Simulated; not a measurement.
# Magnetic state of GdNi2As2 from several starts

Does GdNi2As2 prefer parallel or opposed moments?

Method: PBEsol with U = 6 eV on Gd f; plane-wave spin-polarised DFT, collinear, default PAW files, self-consistent single point.

### Step 1. Starting point

Symmetry: I4/mmm, No. 139, tetragonal system. Conventional cell: a = 4.031 Å, b = 4.031 Å, c = 9.905 Å, α = 90.00°, β = 90.00°, γ = 90.00°. Nearest to Gd lie 10 As at 3.13 to 3.66 Å and 8 Ni at 3.19 Å. Nearest to Ni lie 4 As at 2.34 Å and 4 Ni at 2.85 Å and 4 Gd at 3.19 Å. Nearest to As lie 4 Ni at 2.34 Å and 5 As at 2.59 to 3.70 Å and 5 Gd at 3.13 to 3.66 Å. Farther neighbours are not listed.

Coordinates:

```cif
data_structure
_symmetry_space_group_name_H-M 'P 1'
_symmetry_Int_Tables_number 1
_cell_length_a 5.7141
_cell_length_b 5.7141
_cell_length_c 5.7141
_cell_angle_alpha 138.690
_cell_angle_beta 138.690
_cell_angle_gamma 59.849
_cell_volume 80.48
loop_
_atom_site_label
_atom_site_type_symbol
_atom_site_fract_x
_atom_site_fract_y
_atom_site_fract_z
_atom_site_occupancy
Gd1 Gd 0.00000 0.00000 0.00000 1
Ni2 Ni 0.75000 0.25000 0.50000 1
Ni3 Ni 0.25000 0.75000 0.50000 1
As4 As 0.36936 0.36936 0.00000 1
As5 As 0.63064 0.63064 0.00000 1
```

### Step 2. Order 1, typed as ferro +++

The density is converged from the given moments; the state reached depends on that start.

All moments start parallel, the simplest order.

Input file input.yaml:

```yaml
crystal:
  lattice:
    - [-2.0156185341, 2.0156185341, 4.9523371611]
    - [2.0156185341, -2.0156185341, 4.9523371611]
    - [2.0156185341, 2.0156185341, -4.9523371611]
  atoms:
    - { symbol: Gd, position: [0.0, 0.0, 0.0], spin: 7.0 }
    - { symbol: Ni, position: [0.75, 0.25, 0.5], spin: 1.0 }
    - { symbol: Ni, position: [0.25, 0.75, 0.5], spin: 1.0 }
    - { symbol: As, position: [0.3693613, 0.3693613, 0.0] }
    - { symbol: As, position: [0.6306387, 0.6306387, 0.0] }
magnetization:
  spin_polarized: true
kpoints:
  mp_grid: { grid: [14, 14, 14] }
hamiltonian:
  xc: pbesol
  hubbard:
    sites: [{ species: Gd, l: f, u_eff: 6.0 }]
    projectors: ortho-atomic
scf:
  occupations: { method: fermi_dirac, width: 0.1 }
  lower_state_search: "off"
checkpoint:
  write: ground.run
  compress: false
  write_wavefunctions: false
  write_every: 100000
output:
  write_density: true
  write_potential: true
  elf: true
  volumetric_format: npy
```

Started as:

```
$ dft run input.yaml --threads 4 --pin off --max-ram 8192MiB --backend cpu --events-out ev --progress --plain --runs-dir out
```

Numbers of over 12 decimals in the logs are rounded to 6 here.

Log:

```text
Engine: dft, x86_64-unknown-linux-gnu
Pseudopotentials: kind: paw
Pseudopotential: Gd, paw, valence charge 18, recommended cutoff 420 eV (normal), Gd.paw
Pseudopotential: Ni, paw, valence charge 18, recommended cutoff 420 eV (normal), Ni.paw
Pseudopotential: As, paw, valence charge 15, recommended cutoff 420 eV (normal), As.paw
Functional definition: PBEsol
  exchange = pbesol_x
  correlation = pbesol_c
Crystal: 5 atoms, lattice volume = 80.480 Å³
Basis set: ecut = 420 eV, 1621 PW (Γ)
Bands: 56, of which v1, the nominal top of the filled ones, is band 42 counted from 1 (41 counted from 0)
Symmetry: 16 space group operations
Space group: I4/mmm (ITA 139), of the structure as read, at distance tolerance 4.3e-5 Å
Magnetic group: BNS 139.531 (UNI 1191), of the structure as read, at distance tolerance 4.3e-5 Å
k-points: 244 of 2744
Non-local potential: Gd, projectors of the file, l = 0: 3, l = 1: 2, l = 2: 2, l = 3: 3
Non-local potential: Ni, projectors of the file, l = 0: 3, l = 1: 2, l = 2: 3, l = 3: 1
Non-local potential: As, projectors of the file, l = 0: 2, l = 1: 2, l = 2: 3, l = 3: 1
PAW form: soft (Blöchl's): semilocal exchange-correlation on the pseudo side does not see the compensation charge
PAW frozen core: Gd, regenerated for the run's functional, and the local potential with it (the file was generated under x = pbe(κ = 0.804, μ = 0.219515), c = pbe(β = 0.066725))
PAW frozen core: Ni, regenerated for the run's functional, and the local potential with it (the file was generated under x = pbe(κ = 0.804, μ = 0.219515), c = pbe(β = 0.066725))
PAW frozen core: As, regenerated for the run's functional, and the local potential with it (the file was generated under x = pbe(κ = 0.804, μ = 0.219515), c = pbe(β = 0.066725))
PAW one-centre angular grid: Gd, 590 points (default); XC on 64 Gauss nodes
PAW one-centre angular grid: Ni, 590 points (default); XC on 64 Gauss nodes
PAW one-centre angular grid: As, 590 points (default); XC on 64 Gauss nodes
Initial density: superposition of atomic densities (chi_scale 0.1, normalization cell, long waves kept (reshape's long-wave potential 0.00 eV rms))
Starting moments: Σ|m| = 9 μB on 3 of 5 sites
Initial wavefunctions: pseudopotential atomic-orbital guess
Functional: x = pbesol(κ = 0.804, μ = 0.123457), c = pbesol(β = 0.046)
iter 1 solved again at ethr=1.66e-3 eV; its pass at ethr=3.10e-3 eV (dr2=1.39e0 eV) is discarded
SCF iter   1: F=—  HF=-30464.785622 eV  |F-HF|=—  |Δ(HF+E_count)|=         —  Δρ=1.91e-1 (↑1.70e-1 ↓1.91e-1)  dr2=1.40e0  dr2_m=2.38e1  M=7.805 μB ∫|m|=8.074 μB  β_m=0.30  ethr=1.66e-3  ⟨swp⟩=1.0  Hψ=121766  notcnv=0
preconditioner: auto → Kerker (q_TF=auto, 2.748 Å⁻¹)  [metal: Δε(μ)=0.004 eV  Ē_g=10.313 eV  σ=0.100 eV  W_gap=0.01  n_scr=32 (ndim 8)  ℏωp=28.1 eV  f_vac=0.000  D(μ)=2.51/eV (n_scr^D=14)]
spin=Collinear: Kerker preconditioning applied to the charge; magnetization (m = ρ↑ − ρ↓) channel mixes plain (no charge-response kernel on spin).
SCF iter   2: F=—  HF=-30466.246167 eV  |F-HF|=—  |Δ(HF+E_count)|=    1.46e0  Δρ=1.41e-1 (↑1.22e-1 ↓1.41e-1)  dr2=1.02e0  dr2_m=1.26e1  M=7.571 μB ∫|m|=7.837 μB  β_m=0.30  ethr=1.66e-3  ⟨swp⟩=2.0  Hψ=39238  notcnv=0
SCF iter   3: F=—  HF=-30467.074970 eV  |F-HF|=—  |Δ(HF+E_count)|=   8.29e-1  Δρ=9.96e-2 (↑8.92e-2 ↓9.96e-2)  dr2=4.85e-1  dr2_m=6.50e0  M=7.474 μB ∫|m|=7.718 μB  β_m=0.30  ethr=1.22e-3  ⟨swp⟩=2.0  Hψ=41676  notcnv=0  defer=773
SCF iter   4: F=—  HF=-30467.446950 eV  |F-HF|=—  |Δ(HF+E_count)|=   3.72e-1  Δρ=7.09e-2 (↑6.90e-2 ↓7.09e-2)  dr2=3.04e-2  dr2_m=3.61e0  M=7.391 μB ∫|m|=7.600 μB  β_m=0.30  ethr=5.77e-4  ⟨swp⟩=2.9  Hψ=48137  notcnv=0  defer=917
SCF iter   5: F=—  HF=-30467.670912 eV  |F-HF|=—  |Δ(HF+E_count)|=   2.24e-1  Δρ=5.09e-2 (↑5.05e-2 ↓5.09e-2)  dr2=1.56e-2  dr2_m=1.89e0  M=7.323 μB ∫|m|=7.520 μB  β_m=0.30  ethr=3.62e-5  ⟨swp⟩=2.2  Hψ=46965  notcnv=0  defer=914
SCF iter   6: F=—  HF=-30467.801812 eV  |F-HF|=—  |Δ(HF+E_count)|=   1.31e-1  Δρ=3.76e-2 (↑3.76e-2 ↓3.55e-2)  dr2=2.82e-2  dr2_m=9.77e-1  M=7.281 μB ∫|m|=7.470 μB  β_m=0.30  ethr=1.85e-5  ⟨swp⟩=2.5  Hψ=52241  notcnv=0  defer=923
SCF iter   7: F=—  HF=-30467.858290 eV  |F-HF|=—  |Δ(HF+E_count)|=   5.65e-2  Δρ=2.77e-2 (↑2.77e-2 ↓2.60e-2)  dr2=6.35e-3  dr2_m=5.29e-1  M=7.234 μB ∫|m|=7.415 μB  β_m=0.30  ethr=1.85e-5  ⟨swp⟩=2.0  Hψ=41999  notcnv=0  defer=918
SCF iter   8: F=—  HF=-30467.893262 eV  |F-HF|=—  |Δ(HF+E_count)|=   3.50e-2  Δρ=2.00e-2 (↑2.00e-2 ↓1.94e-2)  dr2=4.10e-4  dr2_m=2.86e-1  M=7.199 μB ∫|m|=7.372 μB  β_m=0.30  ethr=7.56e-6  ⟨swp⟩=2.0  Hψ=44791  notcnv=0  defer=941
Mixer restart at iter 8: flushing history
spin-set hold released at iteration 8 (site moments contracting): the magnetisation degrees of freedom join the quasi-Newton model from the next iteration; the mixer history was flushed
SCF iter   9: F=—  HF=-30467.912422 eV  |F-HF|=—  |Δ(HF+E_count)|=   1.92e-2  Δρ=1.46e-2 (↑1.46e-2 ↓1.44e-2)  dr2=1.83e-4  dr2_m=1.55e-1  M=7.172 μB ∫|m|=7.340 μB  β_m=0.65  ethr=4.88e-7  ⟨swp⟩=2.0  Hψ=47788  notcnv=0  defer=940
SCF iter  10: F=—  HF=-30467.936112 eV  |F-HF|=—  |Δ(HF+E_count)|=   2.37e-2  Δρ=2.54e-3 (↑2.54e-3 ↓1.12e-3)  dr2=1.09e-3  dr2_m=2.46e-3  M=7.093 μB ∫|m|=7.286 μB  β_m=0.82  ethr=2.18e-7  ⟨swp⟩=3.0  Hψ=58096  notcnv=0  defer=940
SCF iter  11: F=—  HF=-30467.938958 eV  |F-HF|=—  |Δ(HF+E_count)|=   2.85e-3  Δρ=3.81e-3 (↑2.52e-3 ↓3.81e-3)  dr2=2.28e-2  dr2_m=3.29e-4  M=7.080 μB ∫|m|=7.292 μB  β_m=0.62  ethr=2.18e-7  ⟨swp⟩=3.0  Hψ=56388  notcnv=0  defer=941  recentre
SCF iter  12: F=—  HF=-30467.936409 eV  |F-HF|=—  |Δ(HF+E_count)|=   2.55e-3  Δρ=8.13e-4 (↑8.13e-4 ↓1.66e-4)  dr2=4.50e-4  dr2_m=1.00e-4  M=7.078 μB ∫|m|=7.298 μB  β_m=0.69  ethr=2.18e-7  ⟨swp⟩=3.0  Hψ=54710  notcnv=0  defer=942
SCF iter  13: F=—  HF=-30467.936385 eV  |F-HF|=—  |Δ(HF+E_count)|=   2.43e-5  Δρ=1.23e-4 (↑1.23e-4 ↓7.04e-5)  dr2=2.28e-5  dr2_m=1.31e-6  M=7.075 μB ∫|m|=7.302 μB  β_m=0.62  ethr=2.18e-7  ⟨swp⟩=2.0  Hψ=40506  notcnv=0  defer=942
SCF iter  14: F=—  HF=-30467.936388 eV  |F-HF|=—  |Δ(HF+E_count)|=   3.29e-6  Δρ=5.79e-5 (↑5.79e-5 ↓4.56e-5)  dr2=6.31e-6  dr2_m=2.95e-7  M=7.075 μB ∫|m|=7.302 μB  β_m=0.73  ethr=2.71e-8  ⟨swp⟩=1.5  Hψ=28566  notcnv=0  defer=945
SCF iter  15: F=—  HF=-30467.936389 eV  |F-HF|=—  |Δ(HF+E_count)|=   1.16e-7  Δρ=1.20e-5 (↑9.59e-6 ↓1.20e-5)  dr2=2.23e-7  dr2_m=7.35e-9  M=7.075 μB ∫|m|=7.303 μB  β_m=0.87  ethr=7.51e-9  ⟨swp⟩=1.9  Hψ=34121  notcnv=0  defer=945
iter 16 met the thresholds in force, and the SCF goes on: an eigenvalue changes by 1.10 meV, over its tolerance of 0.50 meV (output.eigenvalues, Limitations)
SCF iter  16: F=-30467.936388 eV  HF=-30467.936389 eV  |F-HF|=7.26e-8  |Δ(HF+E_count)|=   1.43e-8  Δρ=6.07e-6 (↑5.17e-6 ↓6.07e-6)  dr2=6.63e-8  dr2_m=1.22e-9  M=7.075 μB ∫|m|=7.303 μB  β_m=0.82  ethr=1.19e-10  ⟨swp⟩=8.8  Hψ=93785  notcnv=0
SCF iter  17: F=-30467.936389 eV  HF=-30467.936389 eV  |F-HF|=4.05e-9  |Δ(HF+E_count)|=   1.22e-8  Δρ=1.25e-6 (↑1.25e-6 ↓1.07e-6)  dr2=5.13e-9  dr2_m=1.08e-10  M=7.075 μB ∫|m|=7.303 μB  ethr=7.89e-11  ⟨swp⟩=1.3  Hψ=71742  notcnv=0
SCF 1 converged in 17 iterations: F = -30467.936389 eV  dr2 = 5.13e-9
  greatest PAW one-centre occupation: 1.001 electrons in one spin orbital (limit 2), on the Ni atom at site 2 (counted from 0), in its partial waves of l = 1
SCF converged after 17 iterations
an eigenvalue changed by more than its tolerance at an iteration that met the thresholds in force, so the SCF went on 1 time: the last check found none over its tolerance
Magnetization: 7.0753 μB (45.5377 up, 38.4623 down)
Absolute magnetization: 7.3038 μB (∫|ρ↑−ρ↓|, with the PAW one-centre terms)
Spin contamination: 0.0871 ħ² per cell (⟨S²⟩ above its minimum at these occupations)
Per-site moments (μB) at R_I (Å): [(7.080918, 1.291310), (-0.027548, 0.963909), (-0.027548, 0.963909), (-0.017881, 0.963909), (-0.017881, 0.963909)]
Free energy (F): -30467.936389 eV
Harris-Foulkes:  -30467.936389 eV  (|F-HF|=4.05e-9)
Internal energy: -30467.871497 eV  (E = F + TS)
E sigma→0 (E₀):  -30467.903943 eV
Entropy (-TS):   -0.064891 eV (-12.978 meV/atom)
Fermi energy:    16.423965 eV
--- Per-component energies (eV) ---
  E_band       = -931.496314
  E_kinetic    = 1187.751748
  E_local      = -12979.571387  (includes V_loc(G=0)·N_el)
  E_nonlocal   = 237.196931
  E_hartree    = 5995.236192
  E_xc         = -562.128532
  E_vxc        = -635.221578  (∫ρ·V_xc dr)
  E_hubbard    = 0.118824  (on-site DFT+U / exact-exchange correction)
  E_vhub       = -20.841136  (the Hubbard potential's part of the band-sum identity)
  E_paw        = -13133.766493  (= ΣΔE_a)
  E_vpaw       = -711.290820  (= ΣTr[D̂ρ^β])
  E_aug_tail   = 0.000952  (compensation charges beyond the density's cutoff)
  E_ewald      = -11215.698337
  E_core_change = 2.988606  (= ΣΔE_core)
  E_smearing   = -0.064891  (= −TS)
  E_closure    = 0.000000  (closes the sum)
  Σ components = -30467.936389   (vs F -30467.936389, Δ=0.00e0)
--- Band table (eV; the first three rows and the last of 488) ---
  k-point 0 ↑: bands = [... 38 lower, 14.4544, 14.5082, 14.7125, 14.7125, 14.8644, 15.1064, 15.4877, 17.0488, ... 10 higher]
  k-point 1 ↑: bands = [... 38 lower, 14.4626, 14.4696, 14.6837, 14.7135, 14.8111, 15.0959, 15.5334, 16.5218, ... 10 higher]
  k-point 2 ↑: bands = [... 38 lower, 14.4186, 14.4697, 14.6078, 14.6547, 14.6913, 15.0810, 15.6073, 15.9529, ... 10 higher]
  k-point 243 ↓: bands = [... 38 lower, 16.8960, 18.2020, 18.2020, 18.2223, 18.9471, 19.0299, 19.0299, 19.1622, ... 10 higher]
Occupation matrices written to <dir>
```

Elapsed: 26 s, on 4 threads of AMD EPYC 9R45, shared host; peak memory 1.9 GiB; 97 s of CPU time.

In the SCF lines HF is the Harris–Foulkes energy and dr2 the Hartree energy of the density residual, in eV; the loop may stop once dr2 is under the threshold and the program's other checks hold. Hψ counts applications of the Hamiltonian.

Site moment by atom:

| atom | site moment (μB) |
| --- | --- |
| Gd1 | 7.08 |
| Ni2 | -0.03 |
| Ni3 | -0.03 |
| As4 | -0.02 |
| As5 | -0.02 |

The run ends ferromagnetic, with moments up to 7.08 μB; some typed moments fell under 0.15 μB.

Spin density in the ac plane of the conventional cell at fractional y = 0.000, with atoms of Gd and Ni and As within 0.2 Å of it.

Ten even steps from '0' (0 e/Å³) to '9' (13 e/Å³), each cell a mean:
```
74100000000025
10000000000000
00000000000000
00000000000000
00000000000000
00000000000000
00000000000000
00000000000000
00000000000000
00000000000000
00000000000000
00000000000000
00000000000000
00000000000000
00000000000000
00000000000000
00000000000000
00000000000000
00000000000000
00000000000000
00000000000000
00000000000000
31000000000002
95100000000027
```
Columns run along a (4.0 Å), rows up along c (9.9 Å), edges of the conventional cell, whose origin can differ from the input's. Atoms in or near the plane, at fractional coordinates: Gd at (0.00, 0.00), Ni at (0.50, 0.75), Ni at (0.50, 0.25), As at (0.00, 0.37), As at (0.00, 0.63).

Valence density in the ac plane of the conventional cell at fractional y = 0.000, with atoms of Gd and Ni and As within 0.2 Å of it. It is the smooth field of the valence electrons, not physical close to the nuclei.

Ten steps, logarithmic in the rise over the least value, from '0' (0 e/Å³) to '9' (43 e/Å³), each cell a mean:
```
66420000001356
44210000000134
11000000000001
00000011100000
00001356520000
00002699841000
21112589741111
64211234311135
97411000001258
76310000001247
32100000000112
11000000000011
11100000000011
43210000000124
87410000001258
86311111111257
43211356521123
11112699841111
00002589741000
00001234310000
00000000000000
22100000000012
55310000000245
76520000001357
```
Columns run along a (4.0 Å), rows up along c (9.9 Å), edges of the conventional cell, whose origin can differ from the input's. Atoms in or near the plane, at fractional coordinates: Gd at (0.00, 0.00), Ni at (0.50, 0.75), Ni at (0.50, 0.25), As at (0.00, 0.37), As at (0.00, 0.63).

ELF in the ac plane of the conventional cell at fractional y = 0.000, with atoms of Gd and Ni and As within 0.2 Å of it. It is the smooth field of the valence electrons, not physical close to the nuclei.

Values, 24 rows by 14 columns, each cell a mean:
```
0.58 0.75 0.79 0.55 0.19 0.10 0.14 0.17 0.12 0.10 0.31 0.69 0.81 0.70
0.77 0.72 0.57 0.29 0.13 0.16 0.23 0.25 0.20 0.13 0.16 0.42 0.65 0.75
0.34 0.28 0.18 0.13 0.19 0.25 0.26 0.26 0.26 0.23 0.16 0.14 0.22 0.31
0.09 0.11 0.14 0.21 0.23 0.22 0.21 0.21 0.21 0.23 0.23 0.18 0.12 0.10
0.19 0.20 0.23 0.22 0.20 0.25 0.33 0.36 0.29 0.21 0.20 0.23 0.22 0.20
0.36 0.36 0.32 0.21 0.21 0.33 0.52 0.60 0.44 0.27 0.19 0.26 0.34 0.36
0.49 0.51 0.49 0.33 0.21 0.29 0.44 0.51 0.38 0.25 0.24 0.42 0.50 0.49
0.34 0.45 0.58 0.53 0.30 0.21 0.25 0.27 0.23 0.23 0.40 0.57 0.52 0.38
0.20 0.27 0.53 0.63 0.51 0.32 0.23 0.22 0.25 0.38 0.58 0.62 0.43 0.21
0.25 0.36 0.56 0.63 0.57 0.42 0.31 0.28 0.34 0.48 0.61 0.62 0.49 0.29
0.52 0.54 0.56 0.54 0.44 0.32 0.24 0.23 0.27 0.37 0.50 0.56 0.57 0.54
0.56 0.54 0.49 0.40 0.30 0.21 0.17 0.16 0.18 0.24 0.34 0.44 0.52 0.55
0.56 0.55 0.52 0.45 0.34 0.25 0.19 0.18 0.21 0.28 0.39 0.49 0.53 0.56
0.42 0.50 0.58 0.59 0.51 0.38 0.28 0.26 0.31 0.43 0.56 0.59 0.55 0.45
0.22 0.29 0.54 0.64 0.56 0.40 0.29 0.26 0.32 0.47 0.62 0.62 0.44 0.23
0.21 0.31 0.54 0.61 0.43 0.26 0.21 0.21 0.21 0.31 0.53 0.61 0.46 0.24
0.44 0.50 0.55 0.45 0.25 0.24 0.32 0.36 0.28 0.22 0.31 0.52 0.55 0.47
0.46 0.46 0.42 0.27 0.21 0.33 0.52 0.60 0.44 0.27 0.20 0.34 0.45 0.46
0.28 0.29 0.27 0.21 0.20 0.30 0.45 0.51 0.39 0.25 0.19 0.24 0.28 0.28
0.13 0.16 0.20 0.23 0.21 0.21 0.25 0.27 0.24 0.21 0.22 0.22 0.18 0.14
0.13 0.12 0.12 0.17 0.23 0.24 0.22 0.22 0.23 0.24 0.21 0.15 0.13 0.13
0.55 0.47 0.31 0.15 0.15 0.22 0.27 0.28 0.25 0.19 0.14 0.21 0.38 0.51
0.77 0.79 0.71 0.41 0.14 0.12 0.19 0.22 0.16 0.11 0.23 0.56 0.76 0.78
0.37 0.71 0.82 0.60 0.20 0.09 0.13 0.15 0.10 0.11 0.36 0.73 0.80 0.56
```
Columns run along a (4.0 Å), rows up along c (9.9 Å), edges of the conventional cell, whose origin can differ from the input's. Atoms in or near the plane, at fractional coordinates: Gd at (0.00, 0.00), Ni at (0.50, 0.75), Ni at (0.50, 0.25), As at (0.00, 0.37), As at (0.00, 0.63).

### Step 3. Run 2 (ferri ++−)

Opposed moments come next; the k mesh has the same density, so that energies compare.

input.yaml: that of step 2 with these lines changed.

```diff
@@ -8,3 +8,3 @@
     - { symbol: Ni, position: [0.75, 0.25, 0.5], spin: 1.0 }
-    - { symbol: Ni, position: [0.25, 0.75, 0.5], spin: 1.0 }
+    - { symbol: Ni, position: [0.25, 0.75, 0.5], spin: -1.0 }
     - { symbol: As, position: [0.3693613, 0.3693613, 0.0] }
@@ -28,6 +28 @@
   write_every: 100000
-output:
-  write_density: true
-  write_potential: true
-  elf: true
-  volumetric_format: npy
```

Log:

```text
basis.fft_grid_basis auto: the FFT boxes are laid along the combinations [[1, 0, 1], [0, 1, 1], [0, 0, 1]] of the cell's own vectors, 4.031, 4.031 and 5.714 Å long. The dense box has 27×27×40 points. Along the cell's own vectors, as sized, it would have 40×40×40, 2.19 times as many. Of the 8 symmetry operations that the crystal satisfies within crystal.symmetry.tolerance (time reversal apart; of a slab, those that ke [...]
[...]
Crystal: 5 atoms, lattice volume = 80.480 Å³
Basis set: ecut = 420 eV, 1621 PW (Γ), FFT grids on a1+a3, a2+a3, a3
Bands: 56, of which v1, the nominal top of the filled ones, is band 42 counted from 1 (41 counted from 0)
Symmetry: 8 space group operations
[...]
k-points: 244 of 2744 (time reversal used)
[...]
Starting moments: Σ|m| = 9 μB on 3 of 5 sites
[...]
SCF iter  21: F=-30467.936392 eV  HF=-30467.936392 eV  |F-HF|=7.64e-10  |Δ(HF+E_count)|=   1.85e-8  Δρ=8.70e-7 (↑8.70e-7 ↓8.10e-7)  dr2=1.58e-9  dr2_m=6.83e-11  M=7.075 μB ∫|m|=7.303 μB  ethr=5.89e-11  ⟨swp⟩=1.0  Hψ=61450  notcnv=0
SCF 1 converged in 21 iterations: F = -30467.936392 eV  dr2 = 1.58e-9
[...]
SCF converged after 21 iterations
[...]
Magnetization: 7.0753 μB (45.5377 up, 38.4623 down)
Absolute magnetization: 7.3039 μB (∫|ρ↑−ρ↓|, with the PAW one-centre terms)
[...]
Per-site moments (μB) at R_I (Å): [(7.080918, 1.291310), (-0.027547, 0.963909), (-0.027551, 0.963909), (-0.017881, 0.963909), (-0.017881, 0.963909)]
Free energy (F): -30467.936392 eV
[...]
Internal energy: -30467.871501 eV  (E = F + TS)
E sigma→0 (E₀):  -30467.903946 eV
Entropy (-TS):   -0.064891 eV (-12.978 meV/atom)
Fermi energy:    16.423958 eV
[...]
Occupation matrices written to <dir>
```

Run time: 42 s. Hardware: 4 threads; peak memory 1.9 GiB; 2.7 min of CPU time.

Site moment by atom:

| atom | site moment (μB) |
| --- | --- |
| Gd1 | 7.08 |
| Ni2 | -0.03 |
| Ni3 | -0.03 |
| As4 | -0.02 |
| As5 | -0.02 |

The run ends ferromagnetic, with moments up to 7.08 μB; some typed moments fell under 0.15 μB.

### Step 4. Start 3: antiferro q=(0,0,1/2) +−+−+−

Wavevectors q are in fractions of the reciprocal vectors of the first cell as typed.

The cell is doubled to 10 atoms to hold this order.

input.yaml, the sections that differ from step 3:

```yaml
crystal:
  lattice:
    - [-2.0156185341, 2.0156185341, 4.9523371611]
    - [2.0156185341, -2.0156185341, 4.9523371611]
    - [4.0312370682, 4.0312370682, -9.9046743222]
  atoms:
    - { symbol: Gd, position: [0.0, 0.0, 0.0], spin: 7.0 }
    - { symbol: Gd, position: [0.0, 0.0, 0.5], spin: -7.0 }
    - { symbol: Ni, position: [0.75, 0.25, 0.25], spin: 1.0 }
    - { symbol: Ni, position: [0.75, 0.25, 0.75], spin: -1.0 }
    - { symbol: Ni, position: [0.25, 0.75, 0.25], spin: 1.0 }
    - { symbol: Ni, position: [0.25, 0.75, 0.75], spin: -1.0 }
    - { symbol: As, position: [0.3693613, 0.3693613, 0.0] }
    - { symbol: As, position: [0.3693613, 0.3693613, 0.5] }
    - { symbol: As, position: [0.6306387, 0.6306387, 0.0] }
    - { symbol: As, position: [0.6306387, 0.6306387, 0.5] }
kpoints:
  mp_grid: { grid: [14, 14, 7] }
# magnetization, hamiltonian, scf, checkpoint: as in step 3
```

Log:

```text
[...]
Crystal: 10 atoms, lattice volume = 160.960 Å³
Basis set: ecut = 420 eV, 3211 PW (Γ), FFT grids on a1+a2+a3, a2, −a1+a2
Bands: 112, of which v1, the nominal top of the filled ones, is band 84 counted from 1 (83 counted from 0)
Symmetry: 4 space group operations
[...]
k-points: 228 of 1372 (time reversal used)
[...]
Free energy (F): -60935.877339 eV
[...]
Internal energy: -60935.747172 eV  (E = F + TS)
E sigma→0 (E₀):  -60935.812255 eV
Entropy (-TS):   -0.130167 eV (-13.017 meV/atom)
Fermi energy:    16.422463 eV
[...]
Occupation matrices written to <dir>
[key lines of the parts left out:]
SCF converged after 17 iterations
Magnetization: 0.0000 μB (84.0000 up, 84.0000 down)
```

Wall time 76 s (4 threads); peak memory 5.3 GiB.

Site moment by atom:

| atom | site moment (μB) |
| --- | --- |
| Gd1 | 7.09 |
| Gd2 | -7.09 |
| Ni3 | 0.00 |
| Ni4 | 0.00 |
| Ni5 | 0.00 |
| Ni6 | 0.00 |
| As7 | 0.00 |
| As8 | 0.00 |
| As9 | 0.00 |
| As10 | 0.00 |

The run ends antiferromagnetic, with moments up to 7.09 μB; some typed moments fell under 0.15 μB, 0.456 meV an atom below the first run in free energy.

[end of part 1 of 2]

[Logs and program files are shortened in this print: banners, set-up blocks, solver, clock and traceback lines can be left out without a mark of their own.]

[Logs are printed without paths, hosts, clocks, repeated set-up lines and the standing remarks that a program may print on its own settings, such as how far it seeks lower states.]

[Hosts, paths, dates, database ids (printed as entryN), source tags and the programs' standing remarks are cut or masked in the printed files.]

[Where a cell is said to come from a database of computed structures, the database is the Materials Project.]
